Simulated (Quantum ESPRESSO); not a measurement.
# CdS (Hawleyite): converging a phonon run, part 4 of 4

Wanted: convergence of the phonon frequencies of CdS (Hawleyite).

Quantum ESPRESSO 7.5; DFT LDA, scalar-relativistic, plane waves, PseudoDojo norm-conserving pseudopotentials.

So far. Step 14 (Linear response at Γ, k mesh 10×10×10): The highest optical mode without the LO-TO term lies at 243.9 cm⁻¹, +0.0 from the run before. Step 16 (Zone-centre response, k mesh 12×12×12): The highest optical mode without the LO-TO term lies at 243.9 cm⁻¹, +0.0 from the run before. The relaxed cell has a = 5.760 Å (conventional setting).

## Step 19: Ground state, k mesh 16×16×16

File scf.in:

```
&control
   calculation = 'scf'
   prefix = 'x'
   outdir = './tmp'
   pseudo_dir = './pseudo'
   tprnfor = .true.
   tstress = .true.
/
&system
   ibrav = 2
   celldm(1) = 10.88415168
   nat = 2
   ntyp = 2
   ecutwfc = 112.0
   occupations = 'fixed'
   nbnd = 15
/
&electrons
   conv_thr = 1.0d-12
   mixing_beta = 0.7
   electron_maxstep = 100
/
ATOMIC_SPECIES
 Cd    112.4140  Cd.upf
 S      32.0600  S.upf
ATOMIC_POSITIONS crystal
 Cd     0.000000000   0.000000000   0.000000000
 S      0.250000000   0.250000000   0.250000000
K_POINTS automatic
 16 16 16 0 0 0
```

Run with:

```
$ OMP_NUM_THREADS=1 mpirun -n 8 pw.x -nk 8 -in scf.in > scf.out
```

Output:

```text
[banners, grids, parts of the stress and lines that vanish by symmetry left out]
[banner, memory and clock lines left out]
Program PWSCF v.7.5

[...]
kinetic-energy cutoff     =     112.0000  Ry
     charge density cutoff     =     448.0000  Ry
     scf convergence threshold =      1.0E-12
[...]
Exchange-correlation= SLA  PW   NOGX NOGC
                           (   1   4   0   0   0   0   0)
[...]
24 Sym. Ops. (no inversion) found
[...]
number of k points=   145
[...]
End of self-consistent calculation
[...]
highest occupied, lowest unoccupied level (ev):     7.2572    8.1996
!    total energy              =    -372.77777352 Ry
[...]
convergence has been achieved in  11 iterations
[...]
atom    1 type  1   force =    -0.00000000    0.00000000   -0.00000000
     atom    2 type  2   force =     0.00000000   -0.00000000    0.00000000
     Total force =     0.000000     Total SCF correction =     0.000000
[...]
total   stress  (Ry/bohr**3)                   (kbar)     P=        0.02
[...]
XML data file, charge density, pseudopotentials, collected wavefunctions
```

The job ended after 42 s (8 MPI ranks of Arm Neoverse V2, shared host; 5.6 min of CPU time).

## Step 20: Zone-centre response, k mesh 16×16×16

It starts from a fresh copy of the ground state of step 19.

File ph.in:

```
phonons
&inputph
   prefix = 'x'
   outdir = './tmp'
   fildyn = 's.dyn'
   tr2_ph = 1.0d-18
   epsil = .true.
/
0.000000000000 0.000000000000 0.000000000000
```

Run with:

```
$ OMP_NUM_THREADS=1 mpirun -n 8 ph.x -nk 8 -in ph.in > ph.out
```

Output:

```text
[banners, grids, parts of the stress and lines that vanish by symmetry left out]
[banner, memory and clock lines left out]
Program PHONON v.7.5

[...]
Exchange-correlation= PW
                           (   1   4   0   0   0   0   0)
[...]
kinetic-energy cut-off    =     112.0000  Ry
     charge density cut-off    =     448.0000  Ry
     convergence threshold     =      1.0E-18
[...]
Exchange-correlation= PW
                           (   1   4   0   0   0   0   0)
[...]
q = (   0.0000000   0.0000000   0.0000000 )
     25 Sym.Ops. (with q -> -q+G )
     G cutoff = 1344.3348  (  51493 G-vectors)     FFT grid: ( 54, 54, 54)
     number of k points=   145
[...]
Mode symmetry, T_d (-43m)  point group:
[...]
Dielectric constant
[...]
End of electric fields calculation
          Dielectric constant in cartesian axis
          (       6.681840065      -0.000000000       0.000000000 )
          (       0.000000000       6.681840065      -0.000000000 )
          (       0.000000000      -0.000000000       6.681840065 )
          Effective charges (d Force / dE) in cartesian axis without acoustic sum rule applied (asr)
           atom    1  Cd    Mean Z*:        2.13678
      Ex  (        2.13678       -0.00000       -0.00000 )
      Ey  (       -0.00000        2.13678       -0.00000 )
      Ez  (       -0.00000       -0.00000        2.13678 )
           atom    2  S     Mean Z*:       -2.13760
      Ex  (       -2.13760        0.00000        0.00000 )
      Ey  (        0.00000       -2.13760       -0.00000 )
      Ez  (        0.00000       -0.00000       -2.13760 )
          Effective charges Sum: Mean:       -0.00082
[...]
Effective charges (d Force / dE) in cartesian axis with asr applied:
           atom    1  Cd    Mean Z*:        2.13719
[...]
atom    2  S     Mean Z*:       -2.13719
[...]
Representation #   1 modes #   1   2   3
[...]
[... iterations left out ...]
      iter #   7   av.it.:  18.8
      thresh= 1.850E-09 alpha_mix =  0.700 |ddv_scf|^2 =  7.605E-18
```

Wall time 13 min (8 MPI ranks).

The run was cut off at its time limit.

## Step 21: The series together: k divisions

No sum rule. Series, by row:

```
k divisions (longest)  mode 1 (cm⁻¹)  mode 2 (cm⁻¹)  mode 3 (cm⁻¹)  mode 4 (cm⁻¹)  mode 5 (cm⁻¹)  mode 6 (cm⁻¹)  mean ε∞  pressure (GPa)  CPU time (s)
                    4           0.83           0.83           0.83          243.7          243.7          243.7    17.22            0.19         585.4
                    6          -0.47          -0.47          -0.47          243.8          243.8          243.8    9.273            0.01          1122
                    8           0.84           0.84           0.84          243.9          243.9          243.9    7.557               0          2185
                   10           0.96           0.96           0.96          243.9          243.9          243.9    7.019               0          3232
                   12           0.79           0.79           0.79          243.9          243.9          243.9    6.813               0          4901
```

Shifts of the modes along the series. The frequency less that of the tightest run, optical mode 1 by k divisions:

```
k divisions  frequency less that of the tightest run, optical mode 1 (cm⁻¹)
       4.00                                                           -0.24
       6.00                                                            -0.1
       8.00                                                           -0.04
      10.00                                                           -0.01
      12.00                                                               0
```

The optical modes lie up to 0.2 cm⁻¹ from the reference run of the series, and 0.01 cm⁻¹ in the run next to it. These are the frequencies of ph.x before the sum rule.

## Step 22: Outcome

```
space group after relaxation                                                            : F-43m
volume per atom                                                                         : 23.9 Å³
gap on the k-mesh                                                                       : 0.942 eV
highest optical zone-centre mode (no LO-TO term)                                        : 243.9 cm⁻¹
highest mode moved by the LO-TO term (probably not converged in the k mesh)             : 292.1 cm⁻¹
mean high-frequency dielectric constant (probably not converged in the k mesh)          : 7.56
largest Born charge in size (third of the trace) (probably not converged in the k mesh) : 2.19 e
mean static dielectric constant (probably not converged in the k mesh)                  : 10.8
imaginary optical modes at the zone centre (no q mesh in this session)                  : none
shift between the two tightest values of k divisions                                    : 0.0100 cm⁻¹
```

What this shows: The step to the tightest k divisions moves no mode (acoustic ones at Γ apart) by more than 0.05 cm⁻¹, and from k divisions 4 on these modes hold within 1 cm⁻¹ of the tightest run. Over the series in k divisions the highest listed mode runs from 243.7 to 243.9 cm⁻¹ and the CPU time spans a factor of 8.4. At the LDA level the optical modes of CdS (Hawleyite) at the zone centre (no LO-TO term) lie at 244 cm⁻¹. Along the directions run, the highest mode that the macroscopic field moves lies at 292 cm⁻¹. Lattice motion raises the mean dielectric constant from 7.557 to 10.84. ε∞, the Born charges and what follows from them are probably not converged in the k mesh. The Lyddane-Sachs-Teller relation holds: (ωLO/ωTO)² is 1.43 and ε₀/ε∞ is 1.43. These are harmonic frequencies at zero temperature: anharmonic shifts and linewidths and thermal expansion are left out.

[Host names and launcher messages were left out of these logs when they were recorded.]

[Logs are printed without paths, hosts, clocks, repeated set-up lines and the standing remarks that a program may print on its own settings, such as how far it seeks lower states.]

[Hosts, paths, dates, database ids (printed as entryN), source tags and the programs' standing remarks are cut or masked in the printed files.]
